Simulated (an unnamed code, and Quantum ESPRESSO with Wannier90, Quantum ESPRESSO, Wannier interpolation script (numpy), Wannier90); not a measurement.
**Do two codes agree on the Hall response of SbAs?**

The same cell of SbAs goes through two programs. Which numbers are robust?

Method: PBE, plane waves, spinors with spin–orbit coupling; Wannier interpolation, in the unnamed code, and Quantum ESPRESSO with Wannier90.

### 1. The starting structure

It takes space group R3m (No. 160, trigonal). Conventional cell: a = 4.065 Å, b = 4.065 Å, c = 11.150 Å, α = 90.00°, β = 90.00°, γ = 120.00°. Sb has 6 As at 2.73 to 3.30 Å nearest. As has 6 Sb at 2.73 to 3.30 Å nearest. Farther neighbours are not listed.

The cell is taken from the Materials Project. The cell comes from a database of computed structures and need not be a phase that has been made.

### 2. Self-consistent run, the unnamed code

Without spin–orbit coupling the spin Hall conductivity of a non-magnetic crystal vanishes, so the run uses two-component states. It also sets the energy scale for the windows of the Wannier step. A path through the zone is solved too, as a test for the model.

Input file input.yaml:

```yaml
crystal:
  lattice:
    - [2.0327141219, 1.1735880455, 3.7165943]
    - [-2.0327141219, 1.1735880455, 3.7165943]
    - [0.0, -2.3471760909, 3.7165943]
  atoms:
    - { symbol: Sb, position: [0.22909841, 0.22909841, 0.22909841] }
    - { symbol: As, position: [0.77089959, 0.77089959, 0.77089959] }
kpoints:
  mp_grid: { grid: [6, 6, 6] }
  band_path:
    path:
      - [0.0, 0.0, 0.0]
      - [-0.5, -0.5, -0.5]
      - [-0.2331403558, -0.7668596442, -0.5]
      - [0.2331403558, -0.5, -0.2331403558]
      - [0.0, -0.5, 0.0]
      - [0.0, 0.0, 0.0]
    npoints: 15
scf:
  occupations: { method: fermi_dirac, width: 0.05 }
  n_extra_bands: 8
  max_iter: 120
hamiltonian:
  xc: pbe
magnetization:
  noncollinear: true
  spin_orbit: true
output:
  write_bands: true
  eigenvalues: true
checkpoint:
  write: ck
basis:
  ecutwfc: "51.4 Ry"
```

Run with:

```sh
$ dft run input.yaml --threads 2 --pin off --max-ram 6144MiB --backend cpu --events-out ev --progress --plain --runs-dir out
```

Numbers of over 12 decimals in the logs are rounded to 6 here.

The program printed:

```text
scf.n_extra_bands = 8 over 30 filled bands (N_el = 30.0): the run solves 38 bands
Engine: dft, aarch64-unknown-linux-gnu
Pseudopotentials: kind: paw_fr
Pseudopotential: Sb, paw_fr, valence charge 15, recommended cutoff 420 eV (normal), Sb.paw#standard-fr
Pseudopotential: As, paw_fr, valence charge 15, recommended cutoff 420 eV (normal), As.paw#standard-fr
Functional definition: PBE
[...]
k-point 0: bands = [... 26 lower, 8.0438, 8.0438, 8.2631, 8.2631, 11.6960, 11.6960, 12.6099, 12.6099, ... 4 higher]
  k-point 1: bands = [... 26 lower, 7.9422, 7.9810, 8.2974, 8.3650, 11.5703, 11.5718, 12.0629, 12.2183, ... 4 higher]
  k-point 2: bands = [... 26 lower, 7.7018, 7.7169, 8.8267, 8.9463, 10.4099, 10.5764, 11.0148, 11.0363, ... 4 higher]
  k-point 31: bands = [... 26 lower, 8.5663, 8.5663, 9.2810, 9.2810, 10.4215, 10.4215, 10.7881, 10.7881, ... 4 higher]
[key lines of the parts left out:]
SCF converged after 8 iterations
Magnetization: |M| = 0.0000 μB,  M = (+0.0000, +0.0000, +0.0000) μB
Free energy (F): -11343.213360 eV
Fermi energy:    9.844593 eV
```

It took 27 s on 2 threads of Arm Neoverse V2, shared host; peak memory 0.7 GiB; 54 s of CPU time.

Read from the output:

- Fermi energy: 9.845 eV

The run, held to time reversal, converged; its Fermi energy lies at 9.84 eV on this program's zero.

### 3. The Wannier set

The dense sums are done on a tight-binding model made from this coarse mesh. The frozen window covers the Fermi energy, where the model has to be best; the outer window reaches high to give the trial orbitals states to project on.

Trial orbitals: Sb 5s, Sb 5p, As 4s and As 4p (16 spinor functions). The windows are counted from the Fermi energy of the run before: outer to 11.0 eV above it, frozen to 0.8 eV.

input.yaml, the sections that differ from step 2:

```yaml
kpoints:
  mp_grid: { grid: [6, 6, 6] }
checkpoint:
  read: ck
output:
  wannier:
    kmesh: [4, 4, 4]
    projections:
      - { species: Sb, l: s, shell: 5 }
      - { species: Sb, l: p, shell: 5 }
      - { species: As, l: s, shell: 4 }
      - { species: As, l: p, shell: 4 }
    seedname: w
    disentanglement: { window: [-3.82, 20.87], frozen_window: [-3.82, 10.68] }
# crystal, scf, hamiltonian, magnetization, basis: as in step 2
```

The program printed:

```text
[...]
Crystal: 2 atoms, lattice volume = 53.197 Å³
Basis set: ecut = 699.332627 eV, 2237 PW (Γ)
Bands: 38, of which v1, the nominal top of the filled ones, is band 30 counted from 1 (29 counted from 0)
Symmetry: 6 space group operations + 6 with time reversal
[...]
k-points: 32 of 216 (time reversal used)
[...]
k-point 0: bands = [... 26 lower, 8.0438, 8.0438, 8.2630, 8.2630, 11.6960, 11.6960, 12.6099, 12.6099, ... 4 higher]
  k-point 1: bands = [... 26 lower, 7.9421, 7.9810, 8.2974, 8.3650, 11.5703, 11.5718, 12.0629, 12.2183, ... 4 higher]
  k-point 2: bands = [... 26 lower, 7.7018, 7.7169, 8.8267, 8.9463, 10.4100, 10.5764, 11.0148, 11.0363, ... 4 higher]
  k-point 31: bands = [... 26 lower, 8.5662, 8.5662, 9.2810, 9.2810, 10.4215, 10.4215, 10.7881, 10.7881, ... 4 higher]
[key lines of the parts left out:]
SCF converged after 3 iterations
Magnetization: |M| = 0.0000 μB,  M = (+0.0000, +0.0000, +0.0000) μB
Free energy (F): -11343.213360 eV
Fermi energy:    9.844582 eV
```

Wall time 38 s (2 threads); peak memory 0.75 GiB; 74 s of CPU time.

The run wrote the overlaps, projections and energies for the next step.

### 4. Sums over the zone

Now the model is summed over the zone. Several meshes show the convergence; the finer ones use the symmetry of the state to skip equivalent points.

A script picks the subspace from the projections, lowers the spread by a short descent, and takes spin and orbital operators from the orthonormalised projections. Pairs of states closer than 0.02 eV are damped in the spin and orbital sums (the key broadening serves the optics alone). Meshes are rounded to multiples of the Wannier mesh, and the results are averaged over the point group, which imposes its zeros and equalities. The tops of the windows are set anew from the energies on the Wannier mesh. 

Input file berry.in:

```
seed = w
model = projections
fermi_energy = 9.84459
temperature = 100
threads = 2
electrons = 10
meshes = 28 28 28  64 64 64  92 92 92
reduce_mesh = true
outer_window = -3.82 18.17
frozen_window = -3.82 10.93
subspace_iterations = 15
spread_steps = 150
start = atomic
broadening = 0.2
plane = -0.0 -0.5 -0.5  0 1 0  0 0 1
plane_points = 61
node_window = 0.2
node_mesh = 14
bands_file = bands.tsv
path = 0 0 0  -0.5 -0.5 -0.5  -0.23314036 -0.76685964 -0.5  0.23314036 -0.5 -0.23314036  -0 -0.5 -0  0 0 0
check_window = 1.08
```

Run with:

```sh
$ python berry.py berry.in
```

The program printed:

```text
Wannier interpolation of Berry-phase quantities

 bands 50, functions 16, k-points 64 (4 4 4), neighbours 8
 states in the outer window: 18 to 28; frozen: 10 to 14
 subspace: Omega_I = 22.5256 A^2 after 15 iterations; least singular value of the projections 5.02e-01; spread descent 82 steps; share on the trial orbitals 0.9982
 total spread 28.1972 A^2
   n      centre (A)                     spread (A^2)
   1    0.0000   -0.5543    2.9691     1.7185
   2    0.0000   -0.5543    2.9691     1.7185
   3    0.0000   -0.0433    1.8814     1.7345
   4    0.0000   -0.0433    1.8814     1.7345
   5    0.0000   -0.0742    2.6259     2.5003
   6    0.0000   -0.0742    2.6259     2.5003
[...]
sums are averaged over 12 operations of the point group (6 with time reversal)
 Fermi level of the model for 10 electrons at 100 K: 9.9157 eV (+71 meV from the typed one)

 bands on the path within 1.08 eV of the Fermi level: miss against the run's own, r.m.s. 32.8 meV, largest 160 meV (358 levels)
 model ready after 6 s

 anomalous Hall conductivity at the Fermi level (S/cm)
   mesh            T = 0: yz          zx          xy    |  T: yz          zx          xy       seconds   points summed
   28   28   28          0.0         0.0         0.0  |         0.0         0.0         0.0       4.2     21952
   64   64   64          0.0         0.0         0.0  |         0.0         0.0         0.0       5.1     26688
   92   92   92          0.0         0.0         0.0  |         0.0         0.0         0.0      13.9     73984
 mesh 28 28 28: spin Hall z:xy x:yz y:zx     581.3     231.0      81.2; orbital    -274.4    -577.2      76.2; Nernst   0.000   0.000   0.000
 mesh 64 64 64: spin Hall z:xy x:yz y:zx     562.4     291.1      86.9; orbital    -278.7    -557.6      74.2; Nernst   0.000   0.000   0.000
 mesh 92 92 92: spin Hall z:xy x:yz y:zx     584.0     285.5      88.4; orbital    -275.0    -560.8      74.4; Nernst   0.000   0.000   0.000
 largest part removed by the averaging on the shifted mesh 28 28 28 (noise of model and mesh): ahc 69, shc 80, ohc 29

 at the Fermi level, T = 100 K: states below 10.000, density of states 0.288 /eV a cell
[...]
plasma energies xx yy zz (eV):    2.530    2.530    2.401
[...]
spin Hall conductivity ((hbar/e) S/cm); rows current, columns field
   x        -8.9        0.0        0.0
             0.0        8.9      285.5
             0.0      -88.4        0.0
   y         0.0        8.9     -285.5
             8.9        0.0        0.0
            88.4        0.0        0.0
   z         0.0      584.0        0.0
          -584.0        0.0        0.0
             0.0        0.0        0.0
 orbital (atom-centred) Hall conductivity ((hbar/e) S/cm); rows current, columns field
   x       179.6        0.0        0.0
             0.0     -179.6     -560.8
             0.0      -74.4        0.0
   y         0.0     -179.6      560.8
          -179.6        0.0        0.0
            74.4        0.0        0.0
   z         0.0     -275.0        0.0
           275.0        0.0        0.0
             0.0        0.0        0.0
 Berry curvature dipole D_ab:   0.0000   1.0504   0.0000  -1.0504   0.0000   0.0000   0.0000   0.0000   0.0000

[...]
curvature map on 61 x 61 points: largest |Omega| x y z (A^2)       56.1       66.1       31.9

 touching points of neighbouring bands within 0.2 eV: 22 found (1 s; the search isn't exhaustive)
    k (fractional)              lower band  E-EF (eV)  Chern number
   0.2322   0.2322   0.3605        9       0.071 line or unresolved
   0.2223   0.3425   0.2238        9      -0.032 line or unresolved
   0.3431   0.2227   0.2242        9      -0.028 line or unresolved
  -0.3432  -0.2227  -0.2243        9      -0.027 line or unresolved
  -0.2223  -0.3425  -0.2239        9      -0.032 line or unresolved
   0.1362   0.3846   0.1362       11       0.127 line or unresolved
   0.3846   0.1361   0.1362       11       0.127 line or unresolved
   0.0917   0.0917   0.4148       11      -0.040 line or unresolved
  -0.4878  -0.0903  -0.0445       11      -0.019 line or unresolved
  -0.0903  -0.4879  -0.0444       11      -0.019 line or unresolved
  -0.0835  -0.0375  -0.4858       11      -0.033 line or unresolved
  -0.4875  -0.0393  -0.0847       11      -0.032 line or unresolved
  -0.0393  -0.4875  -0.0847       11      -0.032 line or unresolved
  -0.0374  -0.0835  -0.4859       11      -0.033 line or unresolved
  -0.4963   0.0107   0.0568       11      -0.128 line or unresolved
   0.0107  -0.4963   0.0568       11      -0.127 line or unresolved
   0.0374   0.0835   0.4859       11      -0.033 line or unresolved
   0.0835   0.0375   0.4858       11      -0.033 line or unresolved
   0.0903   0.4879   0.0444       11      -0.019 line or unresolved
   0.4879   0.0903   0.0445       11      -0.019 line or unresolved
   0.1448   0.3837   0.1529       10       0.137       -1
   0.3837   0.1448   0.1529       10       0.137       +1

 done after 31 s
```

Wall time 31 s (2 threads); peak memory 0.15 GiB; 58 s of CPU time.

Counting electrons on the dense mesh moves the Fermi energy by +71 meV from the typed one; the mesh and smearing of the self-consistent run and the miss of the model all enter. All sums of the script use the moved value.

The model follows the run's bands within 1.08 eV of the Fermi energy to 33 meV r.m.s. and 160 meV at worst, inside the 50 and 400 meV that were set as limits.

On the meshes from coarse to fine the spin Hall component z:xy at 100 K reads 581, 562 and 584 (hbar/e) S/cm. The last step changes it by about 4 %.

T = 100 K, mesh [92, 92, 92]; the frozen window ends at +1.1 eV, and values beyond are untested. Spin Hall conductivity against shift of the Fermi energy, zero at the neutral filling; values in (hbar/e) S/cm:

```
shift of the Fermi energy (eV)  z:xy  x:yz   y:zx
                         -1.50   101   100  -40.5
                         -1.35  16.2  41.4    0.5
                         -1.20  74.9  11.9   60.4
                         -1.05   102   1.7   16.1
                         -0.95   119   2.7   -5.1
                         -0.80   153  14.7  -34.9
                         -0.65   159  44.7  -43.9
                         -0.50   161   128  -17.8
                         -0.35   148   102     -5
                         -0.20   243   220   69.8
                         -0.05   453   242   81.3
                          0.00   584   286   88.4
                          0.05   749   320   61.3
                          0.20  1070   470    148
                          0.35   820   371  -43.6
                          0.50   576   314   -192
                          0.65   492   296   -272
                          0.80   642   332   -181
                          0.95   485   334  -76.2
                          1.05   390   347     21
                          1.20   177   368    138
                          1.35  -119   345    135
                          1.50  -322   303    110
```

### 5. The state with spin–orbit coupling, Quantum ESPRESSO

The second program starts from the same cell.

Input file scf.in:

```
&control
  calculation = 'scf', prefix = 'w', outdir = './tmp', pseudo_dir = './pseudo'
/
&system
  ibrav = 0, nat = 2, ntyp = 2
  ecutwfc = 57
  occupations = 'smearing', smearing = 'fd', degauss = 0.003675
  nbnd = 39
  noncolin = .true., lspinorb = .true.
/
&electrons
  conv_thr = 1e-09, mixing_beta = 0.4, mixing_mode = 'TF', electron_maxstep = 100
/
CELL_PARAMETERS angstrom
 2.03271412 1.17358805 3.71659430
 -2.03271412 1.17358805 3.71659430
 0.00000000 -2.34717609 3.71659430
ATOMIC_SPECIES
 Sb 1.0 Sb.upf
 As 1.0 As.upf
ATOMIC_POSITIONS crystal
 Sb 0.22909841 0.22909841 0.22909841
 As 0.77089959 0.77089959 0.77089959
K_POINTS automatic
 6 6 6 0 0 0
```

Run with:

```sh
$ OMP_NUM_THREADS=1 mpirun -n 2 pw.x -nk 2 -in scf.in > scf.out
```

The program printed:

```text
[excerpt: banner, timings and solver notes left out]
Program PWSCF v.7.5 starts
     bravais-lattice index     =            0
     lattice parameter (alat)  =       8.3067  a.u.
     unit-cell volume          =     358.9922 (a.u.)^3
     number of atoms/cell      =            2
     number of atomic types    =            2
     number of electrons       =        30.00
     number of Kohn-Sham states=           39
[...]
Called by electrons:
     Called by c_bands:
     Called by *egterg:
     Called by h_psi:
     General routines
     Parallel routines
=------------------------------------------------------------------------------=
   JOB DONE.
=------------------------------------------------------------------------------=
=------------------------------------------------------------------------------=
   JOB DONE.
=------------------------------------------------------------------------------=
[key lines of the parts left out:]
!    total energy              =    -393.60470471 Ry
the Fermi energy is    10.2120 ev
convergence has been achieved in  12 iterations
```

Numbers from this step:

```
Fermi energy : 10.21 eV
```

The run, held to time reversal, converged; its Fermi energy lies at 10.21 eV on this program's zero.

### 6. Non-self-consistent run

This interface needs every point of a uniform mesh, without symmetry, and many empty states for the outer window.

Input file nscf.in:

```
&control
  calculation = 'nscf', prefix = 'w', outdir = './tmp', pseudo_dir = './pseudo', verbosity = 'low'
/
&system
  ibrav = 0, nat = 2, ntyp = 2
  ecutwfc = 57
  occupations = 'smearing', smearing = 'fd', degauss = 0.003675
  nbnd = 46
  noncolin = .true., lspinorb = .true.
  nosym = .true., noinv = .true.
/
&electrons
  conv_thr = 1e-09, mixing_beta = 0.4, mixing_mode = 'TF', electron_maxstep = 100, diago_full_acc = .true.
/
CELL_PARAMETERS angstrom
 2.03271412 1.17358805 3.71659430
 -2.03271412 1.17358805 3.71659430
 0.00000000 -2.34717609 3.71659430
ATOMIC_SPECIES
 Sb 1.0 Sb.upf
 As 1.0 As.upf
ATOMIC_POSITIONS crystal
 Sb 0.22909841 0.22909841 0.22909841
 As 0.77089959 0.77089959 0.77089959
K_POINTS crystal
64
 0.0000000000 0.0000000000 0.0000000000 0.01562500
 0.0000000000 0.0000000000 0.2500000000 0.01562500
 0.0000000000 0.0000000000 0.5000000000 0.01562500
 ... (the rest of the uniform mesh)
```

Run with:

```sh
$ OMP_NUM_THREADS=1 mpirun -n 2 pw.x -nk 2 -in nscf.in > nscf.out
```

The program printed:

```text
[excerpt: banner, timings and solver notes left out]
[banner, memory and clock lines left out]
     bravais-lattice index     =            0
     lattice parameter (alat)  =       8.3067  a.u.
     unit-cell volume          =     358.9922 (a.u.)^3
     number of atoms/cell      =            2
     number of atomic types    =            2
     number of electrons       =        30.00
     number of Kohn-Sham states=           46
     kinetic-energy cutoff     =      57.0000  Ry
     charge density cutoff     =     228.0000  Ry
[...]
-25.7831 -25.7831 -19.8891 -19.8887 -19.8625 -19.8625 -18.6582 -18.6582
   -18.6356 -18.6353 -18.6223 -18.6223  -2.8401  -2.8401   2.7422   2.7422
     8.3735   8.3735   8.7479   8.7487   9.2482   9.2482  11.6258  11.6258
    12.1439  12.1486  12.1613  12.1613  16.0639  16.0639  17.3588  17.3656
    17.3656  17.3725  20.3817  20.3817  20.8042  20.8042
     the Fermi energy is     9.9484 ev
     (compare with:    10.2120 eV, computed in scf)
     XML data file, pseudopotentials, collected wavefunctions
```

### 7. Overlaps, projections and spin matrices

Overlaps between neighbouring points give spreads and the position operator; the spin matrices serve the spin current.

Input file pw2wan.in:

```
&inputpp
  outdir = './tmp', prefix = 'w', seedname = 'w'
  write_mmn = .true., write_amn = .true., write_spn = .true., spn_formatted = .true.
/
```

Run with:

```sh
$ OMP_NUM_THREADS=1 mpirun -n 2 pw2wannier90.x -in pw2wan.in > pw2wannier90.out
```

The program printed:

```text
[excerpt: banner, timings and solver notes left out]
[banner, memory and clock lines left out]
     Reading nscf_save data
     ./tmp/w.save/
     IMPORTANT: XC functional enforced from input :
     Exchange-correlation= PBE
                           (   1   4   3   4   0   0   0)
     Any further DFT definition will be discarded
     Please, verify this is what you really want
     Reading collected, re-writing distributed wavefunctions
      Spin CASE ( non-collinear )
  Wannier mode is: standalone
  -----------------
  *** Reading nnkp
  -----------------
[...]
0.000000    0.000000    0.581115  1  1  1    1.000000
[... cut ...]
  *** Compute  A projections
  Number of local k points =       64
  AMN calculated
  ---------------
  *** Compute  M
  ---------------
  Number of local k points =       64
  MMN calculated
  ------------------
  *** Compute  Spin
  ------------------
  Number of local k points =       64
  SPIN calculated
  *** Orbital terms are not computed
  *** SHC terms are not computed
  ----------------
  *** Write bands
  ----------------
  *** Plot info is not printed
  *** Parity info is not printed
  ------------
  *** Stop pp
  ------------
     Internal routines:
     Internal routines:
```

(Continued in part 2 of 2.)

[Logs and program files are shortened in this print: banners, set-up blocks, solver, clock and traceback lines can be left out without a mark of their own.]

[Logs are printed without paths, hosts, clocks, repeated set-up lines and the standing remarks that a program may print on its own settings, such as how far it seeks lower states.]

[Hosts, paths, dates, database ids (printed as entryN), source tags and the programs' standing remarks are cut or masked in the printed files.]

[Where a cell is said to come from a database of computed structures, the database is the Materials Project.]

[Lattice constants of own cells that a recipe calls measured were typed without a cited source.]
